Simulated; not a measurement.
**NaNbO3 (Lueshite): converging the G0W0 gap**

How do accuracy and time trade against each other in G0W0 on NaNbO3 (Lueshite)?

Main program and level: unnamed code; G0W0 on LDA, plane waves, PAW.

The database entry behind the starting cell is an old determination (1925), so it need not match the best structure at ambient conditions.

## (1) Starting point

The structure is cubic, space group Pm-3m (No. 221). The conventional cell has a = 3.906 Å, b = 3.906 Å, c = 3.906 Å, α = 90.00°, β = 90.00°, γ = 90.00°. Nearest to Na lie 12 O at 2.76 Å. Nb has 6 O at 1.95 Å nearest. Nearest to O lie 2 Nb at 1.95 Å and 4 Na at 2.76 Å. Farther neighbours and most contacts between anions are not listed.

Coordinates:

```cif
data_structure
_symmetry_space_group_name_H-M 'P 1'
_symmetry_Int_Tables_number 1
_cell_length_a 3.9060
_cell_length_b 3.9060
_cell_length_c 3.9060
_cell_angle_alpha 90.000
_cell_angle_beta 90.000
_cell_angle_gamma 90.000
_cell_volume 59.59
loop_
_atom_site_label
_atom_site_type_symbol
_atom_site_fract_x
_atom_site_fract_y
_atom_site_fract_z
_atom_site_occupancy
Na1 Na 0.00000 0.00000 0.00000 1
Nb2 Nb 0.50000 0.50000 0.50000 1
O3 O 0.50000 0.50000 0.00000 1
O4 O 0.00000 0.50000 0.50000 1
O5 O 0.50000 0.00000 0.50000 1
```

The cell and positions come from the Crystallography Open Database and are kept as given unless a step says otherwise. The default PAW set here is soft_1. Its files were made with PBE; for other functionals the partial waves and projectors stay those of PBE.

## (2) 77 empty bands, screening to 69 eV

Now the one-shot GW correction: screening in the RPA, then the self-energy of the levels asked for.

Input file input.yaml:

```yaml
crystal:
  lattice:
    - [3.906, 0.0, 0.0]
    - [0.0, 3.906, 0.0]
    - [0.0, 0.0, 3.906]
  atoms:
    - { symbol: Na, position: [0.0, 0.0, 0.0] }
    - { symbol: Nb, position: [0.5, 0.5, 0.5] }
    - { symbol: O, position: [0.5, 0.5, 0.0] }
    - { symbol: O, position: [0.0, 0.5, 0.5] }
    - { symbol: O, position: [0.5, 0.0, 0.5] }
kpoints:
  mp_grid: { grid: [4, 4, 4] }
hamiltonian:
  xc: lda
  pseudopotentials: { kind: paw, paw: { folder: "./paw" } }
scf:
  occupations: { method: fixed }
gw:
  n_empty_bands: 77
  ecut_chi: 69
  qp_bands: [v2, c2]
  qp_kpoints: band_edges
  screening: { model: contour_deformation }
```

Command:

```
dft run input.yaml --threads 3 --pin off --max-ram 92160MiB --backend cuda --events-out ev --progress --plain --runs-dir out --devices 1 --max-vram 13GiB
```

Numbers of over 12 decimals in the logs are rounded to 6 here.

What it wrote:

```text
Warning: <dir> the record states the generating functional pbe (its physics header spells it `PBE`), which answers neither for hamiltonian.xc's functional nor for the lda family's — results may be inconsistent (PPs are generated against a specific XC)
Warning: <dir> the record states the generating functional pbe (its physics header spells it `PBE`), which answers neither for hamiltonian.xc's functional nor for the lda family's — results may be inconsistent (PPs are generated against a specific XC)
Warning: <dir> the record states the generating functional pbe (its physics header spells it `PBE`), which answers neither for hamiltonian.xc's functional nor for the lda family's — results may be inconsistent (PPs are generated against a specific XC)
GPUs: using 1 of 1 available (devices: 1).
Engine: dft, x86_64-unknown-linux-gnu
Pseudopotentials: kind: paw
Pseudopotential: Na, paw, valence charge 9, recommended cutoff 420 eV (normal), <dir>
Pseudopotential: Nb, paw, valence charge 13, recommended cutoff 420 eV (normal), <dir>
Pseudopotential: O, paw, valence charge 6, recommended cutoff 420 eV (normal), <dir>
Functional definition: SPW92
  exchange = slater_x
  correlation = pw_c
device memory: the entry about to start is reckoned to put 0.6 GiB on a device that reports 61.7 GiB free (of which the cap on the GPU budget leaves the run 13.0 GiB)
GPU FFT provider: cuFFT
GPU libraries: cuBLAS 13.8.2, cuFFT 12.4.0, cuSOLVER 12.3.4
Crystal: 5 atoms, lattice volume = 59.593 Å³
Basis set: ecut = 420 eV, 1189 PW (Γ)
Bands: 25, of which v1, the nominal top of the filled ones, is band 20 counted from 1 (19 counted from 0)
Symmetry: 48 space group operations
Space group: Pm-3m (ITA 221), of the structure as read, at distance tolerance 3.9e-5 Å
k-points: 10 of 64
Non-local potential: Na, projectors of the file, l = 0: 3, l = 1: 2, l = 2: 1
Non-local potential: Nb, projectors of the file, l = 0: 3, l = 1: 2, l = 2: 2, l = 3: 1
Non-local potential: O, projectors of the file, l = 0: 2, l = 1: 2, l = 2: 1
PAW form: soft (Blöchl's): semilocal exchange-correlation on the pseudo side does not see the compensation charge
PAW frozen core: Na, regenerated for the run's functional, and the local potential with it (the file was generated under x = pbe(κ = 0.804, μ = 0.219515), c = pbe(β = 0.066725))
PAW frozen core: Nb, regenerated for the run's functional, and the local potential with it (the file was generated under x = pbe(κ = 0.804, μ = 0.219515), c = pbe(β = 0.066725))
PAW frozen core: O, regenerated for the run's functional, and the local potential with it (the file was generated under x = pbe(κ = 0.804, μ = 0.219515), c = pbe(β = 0.066725))
PAW one-centre angular grid: Na, 110 points (default); XC on 64 Gauss nodes
PAW one-centre angular grid: Nb, 590 points (default); XC on 64 Gauss nodes
PAW one-centre angular grid: O, 110 points (default); XC on 64 Gauss nodes
Initial density: superposition of atomic densities (chi_scale 0.1, normalization cell, long waves kept (reshape's long-wave potential 0.01 eV rms))
Initial wavefunctions: pseudopotential atomic-orbital guess
GPU buffer pool allocated for 19683 grid points (all kernels)
GPU transforms: local potential and band sums: pruned to the plane-wave sphere, on 25×27×27
Functional: x = slater, c = lda
SCF iter   1: F=—  HF=-7581.353347 eV  |F-HF|=—  |Δ(HF+E_count)|=         —  Δρ=8.70e-2  dr2=4.10e0  ethr=3.10e-3  ⟨swp⟩=4.1  Hψ=1023  notcnv=0  defer=18
preconditioner: auto → Resta (q_TF=auto, 2.553 Å⁻¹)  ε∞=3.6  [insulator: Δε(μ)=3.125 eV  Ē_g=16.316 eV  n_scr=18 (ndim 8)  ℏωp=26.3 eV  f_vac=0.000  ε∞_Penn≈3.6]
SCF iter   2: F=—  HF=-7580.316432 eV  |F-HF|=—  |Δ(HF+E_count)|=    1.04e0  Δρ=4.33e-2  dr2=5.63e-1  ethr=3.10e-3  ⟨swp⟩=2.2  Hψ=556  notcnv=0  defer=17
SCF iter   3: F=—  HF=-7580.182217 eV  |F-HF|=—  |Δ(HF+E_count)|=   1.34e-1  Δρ=1.82e-2  dr2=1.53e-1  ethr=1.41e-3  ⟨swp⟩=2.1  Hψ=387  notcnv=0  defer=24
SCF iter   4: F=—  HF=-7580.144684 eV  |F-HF|=—  |Δ(HF+E_count)|=   3.75e-2  Δρ=3.56e-3  dr2=8.47e-3  ethr=3.83e-4  ⟨swp⟩=2.1  Hψ=353  notcnv=0  defer=25
SCF iter   5: F=—  HF=-7580.142518 eV  |F-HF|=—  |Δ(HF+E_count)|=   2.17e-3  Δρ=1.18e-3  dr2=6.87e-4  ethr=2.12e-5  ⟨swp⟩=2.0  Hψ=415  notcnv=0  defer=25
SCF iter   6: F=—  HF=-7580.142423 eV  |F-HF|=—  |Δ(HF+E_count)|=   9.52e-5  Δρ=2.07e-4  dr2=2.57e-5  ethr=1.72e-6  ⟨swp⟩=2.2  Hψ=377  notcnv=0  defer=19
SCF iter   7: F=—  HF=-7580.142423 eV  |F-HF|=—  |Δ(HF+E_count)|=   2.99e-7  Δρ=4.13e-5  dr2=8.07e-7  ethr=6.43e-8  ⟨swp⟩=2.4  Hψ=349  notcnv=0  defer=17
SCF iter   8: F=-7580.142423 eV  HF=-7580.142423 eV  |F-HF|=1.25e-8  |Δ(HF+E_count)|=   4.17e-7  Δρ=5.36e-6  dr2=2.39e-8  ethr=2.50e-10  ⟨swp⟩=8.4  Hψ=849  notcnv=0
SCF 1 converged in 8 iterations: F = -7580.142423 eV  dr2 = 2.39e-8
  greatest PAW one-centre occupation: 0.999 electrons in one spin orbital (limit 2), on the Na atom at site 0 (counted from 0), in its partial waves of l = 0
device memory: the entry about to start is reckoned to put 0.7 GiB on a device that reports 61.4 GiB free (of which the cap on the GPU budget leaves the run 13.0 GiB)
NSCF: frozen V_eff on 10 k-points, pencils in batches of 32, up to order 100
the band table was solved once the SCF had ended and its energy, with any forces and stress, was formed, with the checks that follow a solve (1097 applications of the Hamiltonian). They found nothing against the state; the energy, forces and stress were not computed again (output.eigenvalues in the input reference)
device memory: the entry about to start is reckoned to put 1.7 GiB on a device that reports 62.1 GiB free (of which the cap on the GPU budget leaves the run 13.0 GiB)
NSCF: frozen V_eff on 10 k-points
G₀W₀ screening: q 1/10
[... further progress lines ...]
SCF converged after 8 iterations
Free energy (F): -7580.142423 eV
Harris-Foulkes:  -7580.142423 eV  (|F-HF|=1.25e-8)
Internal energy: -7580.142423 eV  (E = F + TS)
E sigma→0 (E₀):  -7580.142423 eV
Fermi energy:    7.404101 eV
--- Per-component energies (eV) ---
  E_band       = -372.533989
  E_kinetic    = 993.055828
  E_local      = -3196.705052  (includes V_loc(G=0)·N_el)
  E_nonlocal   = 534.615158
  E_hartree    = 1083.960533
  E_xc         = -413.518197
  E_vxc        = -520.773924  (∫ρ·V_xc dr)
  E_paw        = -3701.627009  (= ΣΔE_a)
  E_vpaw       = -350.653598  (= ΣTr[D̂ρ^β])
  E_aug_tail   = 0.002346  (compensation charges beyond the density's cutoff)
  E_ewald      = -2880.783380
  E_core_change = 0.857348  (= ΣΔE_core)
  E_smearing   = -0.000000  (= −TS)
  E_closure    = -0.000000  (closes the sum)
  Σ components = -7580.142423   (vs F -7580.142423, Δ=0.00e0)
--- Band table (eV; the first three rows and the last of 10) ---
  k-point 0: bands = [... 16 lower, 6.2251, 6.6552, 6.6552, 6.6552, 9.0604, 9.0604, 9.0604, 12.1217, ... 1 higher]
  k-point 1: bands = [... 16 lower, 5.5558, 6.0184, 6.5693, 6.5693, 9.1034, 10.6263, 10.6263, 13.1609, ... 1 higher]
  k-point 2: bands = [... 16 lower, 5.2949, 5.8240, 6.5635, 6.5635, 9.1473, 11.9582, 11.9582, 13.5650, ... 1 higher]
  k-point 9: bands = [... 16 lower, 2.7865, 7.4041, 7.4041, 7.4041, 13.2404, 13.2404, 13.2404, 14.5809, ... 1 higher]
--- G₀W₀: contour deformation, 6 samples at zero and on the imaginary axis and 2 off it, 64 q-points, 77 empty bands' worth ---
  eigenvalues of the whole cell's RPA ε∞ on this k-mesh (on a slab, of 1 + 4πα/V) = 6.8450, 6.8450, 6.8450; static W/v taken at q = 0 is 0.146091
  bands read: the sum over 97 bands ends inside a degenerate multiplet in 4 slots, whose members it reads at an even weight; the widest, k=0: bands 96 to 98 (counted from 1) at 2/3 each
  gw.qp_kpoints: band_edges: 7 of 10 stored k-points solved, in 1 pass; an edge of the gap read off the rows below is read off those points alone
    valence top: of the k-points left out ik 4 came nearest to being solved in a further pass, in band 20 (counted from 1, as in the quasiparticle table): it holds the edge there only if its correction is more favourable than any solved in that band by at least 0.588 eV; those differ by 0.066 eV
    conduction bottom: of the k-points left out ik 3 came nearest to being solved in a further pass, in band 21 (counted from 1, as in the quasiparticle table): it holds the edge there only if its correction is more favourable than any solved in that band by at least 1.514 eV; those differ by 0.123 eV
    ik  band        ε_KS         Σx   Σc(E_QP)       V_xc       Z   E_QP_lin       E_QP  E_QP is
     0    19      6.6552   -26.8773     4.9396   -22.0087  0.7296     6.7261     6.7263  root
     0    20      6.6552   -26.8773     4.9396   -22.0087  0.7296     6.7261     6.7263  root
     0    21      9.0604   -12.6827    -4.6910   -18.7448  0.7778    10.4702    10.4314  root
     0    22      9.0604   -12.6827    -4.6910   -18.7448  0.7778    10.4702    10.4314  root
     1    19      6.5693   -26.6779     4.9381   -21.7924  0.7272     6.6218     6.6219  root
     1    20      6.5693   -26.6779     4.9381   -21.7924  0.7272     6.6218     6.6219  root
     1    21      9.1034   -12.7379    -4.7220   -18.8388  0.7771    10.5220    10.4823  root
     1    22     10.6263   -14.4575    -4.5249   -20.3951  0.7522    12.0884    12.0391  root
     2    19      6.5635   -26.6529     4.9543   -21.7465  0.7265     6.6114     6.6114  root
     2    20      6.5635   -26.6529     4.9543   -21.7465  0.7265     6.6114     6.6114  root
     2    21      9.1473   -12.7966    -4.7536   -18.9370  0.7764    10.5748    10.5341  root
     2    22     11.9582   -15.2457    -5.0777   -21.8036  0.7245    13.5145    13.4385  root
     5    19      6.0179   -27.5567     5.1362   -22.4217  0.7302     6.0191     6.0191  root
     5    20      7.3824   -26.0245     4.8800   -21.2031  0.7211     7.4409     7.4410  root
     5    21     11.9917   -15.2430    -5.1416   -21.8690  0.7233    13.5530    13.4761  root
     5    22     11.9917   -15.2430    -5.1416   -21.8690  0.7233    13.5530    13.4761  root
     7    19      6.5980   -24.9563     4.8440   -20.0786  0.7156     6.5643     6.5643  root
     7    20      6.9290   -25.4901     4.8889   -20.6067  0.7173     6.9344     6.9344  root
     7    21     11.4198   -13.8974    -5.1301   -20.4762  0.7440    12.9310    12.8685  root
     7    22     12.3386   -14.1405    -5.5471   -21.1580  0.7273    13.8878    13.8090  root
     8    19      6.7738   -25.2520     4.8737   -20.3641  0.7166     6.7596     6.7596  root
     8    20      7.3929   -26.0460     4.8797   -21.2264  0.7212     7.4530     7.4531  root
     8    21     12.4517   -14.4554    -5.6179   -21.5566  0.7216    14.0188    13.9351  root
     8    22     12.4517   -14.4554    -5.6179   -21.5566  0.7216    14.0188    13.9351  root
     9    19      7.4041   -26.0674     4.8801   -21.2481  0.7213     7.4649     7.4650  root
     9    20      7.4041   -26.0674     4.8801   -21.2481  0.7213     7.4649     7.4650  root
     9    21     13.2404   -14.5867    -6.2213   -22.3024  0.6996    14.8227    14.7349  root
     9    22     13.2404   -14.5867    -6.2213   -22.3024  0.6996    14.8227    14.7349  root
```

The job ended after 17 s (1 × NVIDIA H100 80GB HBM3 (shared by 6 runs) with 3 threads of AMD EPYC 7R13 (Zen 3), shared host; peak memory 1 GiB; 5 s of CPU time).

The column dr2 measures how far the density is from self-consistency, as an energy; F and HF (Harris–Foulkes) agree once it is small.

Numbers from this step:

* bands summed: 97
* RPA ε∞ on this mesh (eigenvalues): 6.845, 6.845, 6.845
* plane waves in the screening matrix: 81
* q-points in the mesh: 64
* G0W0 gap on the mesh: 2.966 eV
* k of the valence top: -0.5, -0.5, -0.5
* k of the conduction bottom: 0, 0, 0
* starting gap on the mesh: 1.656 eV
* Z at the valence top: 0.7213
* Z at the conduction bottom: 0.7778
* least direct G0W0 gap on the computed points: 3.705 eV

The gap on the mesh goes from 1.66 eV to 2.97 eV, a correction of +1.31 eV. Between the two edge states, bare exchange in place of the xc potential would open the gap by 10.88 eV, and correlation takes back 9.57 eV.

## (3) 219 empty bands, screening to 138 eV

Another rung: the empty bands reach about as high as the screening cutoff, so the two stay in balance.

Edit input.yaml of step 2 so:

```diff
@@ -19,4 +19,4 @@
 gw:
-  n_empty_bands: 77
-  ecut_chi: 69
+  n_empty_bands: 219
+  ecut_chi: 138
   qp_bands: [v2, c2]
```

What it wrote:

```text
[...]
GPUs: using 1 of 1 available (devices: 1).
[...]
GPU FFT provider: cuFFT
GPU libraries: cuBLAS 13.8.2, cuFFT 12.4.0, cuSOLVER 12.3.4
Crystal: 5 atoms, lattice volume = 59.593 Å³
Basis set: ecut = 420 eV, 1189 PW (Γ)
Bands: 25, of which v1, the nominal top of the filled ones, is band 20 counted from 1 (19 counted from 0)
Symmetry: 48 space group operations
[...]
k-points: 10 of 64
[...]
GPU buffer pool allocated for 19683 grid points (all kernels)
[...]
SCF iter   1: F=—  HF=-7581.353347 eV  |F-HF|=—  |Δ(HF+E_count)|=         —  Δρ=8.70e-2  dr2=4.10e0  ethr=3.10e-3  ⟨swp⟩=4.1  Hψ=1023  notcnv=0  defer=18
[...]
SCF iter   8: F=-7580.142423 eV  HF=-7580.142423 eV  |F-HF|=1.25e-8  |Δ(HF+E_count)|=   4.17e-7  Δρ=5.36e-6  dr2=2.39e-8  ethr=2.50e-10  ⟨swp⟩=8.4  Hψ=849  notcnv=0
SCF 1 converged in 8 iterations: F = -7580.142423 eV  dr2 = 2.39e-8
[...]
NSCF: frozen V_eff on 10 k-points, pencils in batches of 32, up to order 100
[...]
NSCF: frozen V_eff on 10 k-points
G₀W₀ screening: q 1/10
[... further progress lines ...]
SCF converged after 8 iterations
Free energy (F): -7580.142423 eV
[...]
Internal energy: -7580.142423 eV  (E = F + TS)
E sigma→0 (E₀):  -7580.142423 eV
Fermi energy:    7.404101 eV
[...]
--- Band table (eV; the first three rows and the last of 10) ---
  k-point 0: bands = [... 16 lower, 6.2251, 6.6552, 6.6552, 6.6552, 9.0604, 9.0604, 9.0604, 12.1217, ... 1 higher]
  k-point 1: bands = [... 16 lower, 5.5558, 6.0184, 6.5693, 6.5693, 9.1034, 10.6263, 10.6263, 13.1609, ... 1 higher]
  k-point 2: bands = [... 16 lower, 5.2949, 5.8240, 6.5635, 6.5635, 9.1473, 11.9582, 11.9582, 13.5650, ... 1 higher]
  k-point 9: bands = [... 16 lower, 2.7865, 7.4041, 7.4041, 7.4041, 13.2404, 13.2404, 13.2404, 14.5809, ... 1 higher]
[...]
0    19      6.6552   -26.8773     4.5880   -22.0087  0.7245     6.3729     6.3746  root
     0    20      6.6552   -26.8773     4.5880   -22.0087  0.7245     6.3729     6.3746  root
     0    21      9.0604   -12.6827    -5.0068   -18.7448  0.7733    10.1364    10.1156  root
     0    22      9.0604   -12.6827    -5.0068   -18.7448  0.7733    10.1364    10.1156  root
     1    19      6.5693   -26.6779     4.5970   -21.7924  0.7219     6.2790     6.2808  root
     1    20      6.5693   -26.6779     4.5970   -21.7924  0.7219     6.2790     6.2808  root
     1    21      9.1034   -12.7379    -5.0394   -18.8388  0.7725    10.1861    10.1649  root
     1    22     10.6263   -14.4575    -4.8719   -20.3951  0.7461    11.7180    11.6921  root
[...]
9    19      7.4041   -26.0674     4.5693   -21.2481  0.7135     7.1528     7.1541  root
     9    20      7.4041   -26.0674     4.5693   -21.2481  0.7135     7.1528     7.1541  root
     9    21     13.2404   -14.5867    -6.5905   -22.3024  0.6921    14.4071    14.3657  root
     9    22     13.2404   -14.5867    -6.5905   -22.3024  0.6921    14.4071    14.3657  root
```

Elapsed: 17 s, on 1 × NVIDIA H100 80GB HBM3 (shared by 6 runs) with 3 threads; peak memory 1.2 GiB.

This step gave:

| Item | Value |
| --- | --- |
| bands summed | 239 |
| RPA ε∞ on this mesh (eigenvalues) | 6.791, 6.791, 6.791 |
| plane waves in the screening matrix | 203 |
| q-points in the mesh | 64 |
| G0W0 gap on the mesh | 2.961 eV |
| k of the valence top | -0.5, -0.5, -0.5 |
| k of the conduction bottom | 0, 0, 0 |
| starting gap on the mesh | 1.656 eV |
| Z at the valence top | 0.7135 |
| Z at the conduction bottom | 0.7733 |
| least direct G0W0 gap on the computed points | 3.741 eV |

Against the run with 4×4×4 mesh, 77 empty bands, screening to 69 eV, the gap moves by −0.005 eV.

## (4) 472 empty bands, screening to 230 eV

Edit input.yaml of step 3 so:

```diff
@@ -19,4 +19,4 @@
 gw:
-  n_empty_bands: 219
-  ecut_chi: 138
+  n_empty_bands: 472
+  ecut_chi: 230.0
   qp_bands: [v2, c2]
```

What it wrote:

```text
[...]
GPUs: using 1 of 1 available (devices: 1).
[...]
GPU FFT provider: cuFFT
GPU libraries: cuBLAS 13.8.2, cuFFT 12.4.0, cuSOLVER 12.3.4
Crystal: 5 atoms, lattice volume = 59.593 Å³
Basis set: ecut = 420 eV, 1189 PW (Γ)
Bands: 25, of which v1, the nominal top of the filled ones, is band 20 counted from 1 (19 counted from 0)
Symmetry: 48 space group operations
[...]
k-points: 10 of 64
[...]
1    22     10.6263   -14.4575    -5.0352   -20.3951  0.7436    11.5462    11.5288  root
[...]
9    19      7.4041   -26.0674     4.3610   -21.2481  0.7092     6.9412     6.9458  root
     9    20      7.4041   -26.0674     4.3610   -21.2481  0.7092     6.9412     6.9458  root
     9    21     13.2404   -14.5867    -6.7592   -22.3024  0.6886    14.2243    14.1970  root
     9    22     13.2404   -14.5867    -6.7592   -22.3024  0.6886    14.2243    14.1970  root
[key lines of the parts left out:]
SCF converged after 8 iterations
Free energy (F): -7580.142423 eV
Fermi energy:    7.404101 eV
```

Wall time 26 s (1 × NVIDIA H100 80GB HBM3 (shared by 6 runs) with 3 threads); peak memory 1.5 GiB.

Numbers from this step:

| Item | Value |
| --- | --- |
| bands summed | 492 |
| RPA ε∞ on this mesh (eigenvalues) | 6.772, 6.772, 6.772 |
| plane waves in the screening matrix | 461 |
| G0W0 gap on the mesh | 3.034 eV |
| k of the valence top | -0.5, -0.5, -0.5 |
| k of the conduction bottom | 0, 0, 0 |
| starting gap on the mesh | 1.656 eV |
| least direct G0W0 gap on the computed points | 3.839 eV |

Against the run with 4×4×4 mesh, 219 empty bands, screening to 138 eV, the gap moves by +0.07 eV.

[end of part 1 of 2]

[Paths, hosts, dates, memory and timing lines, banners, echoed tables and standing remarks are left out of the program output.]

[Logs are printed without paths, hosts, clocks, repeated set-up lines and the standing remarks that a program may print on its own settings, such as how far it seeks lower states.]

[Runs of the session that timed out or met a known fault of the program may be left out.]

[Cells called generated may have been cut or substituted from an entry of the Crystallography Open Database or the Materials Project.]

[Hosts, paths, dates, database ids (printed as entryN), source tags and the programs' standing remarks are cut or masked in the printed files.]
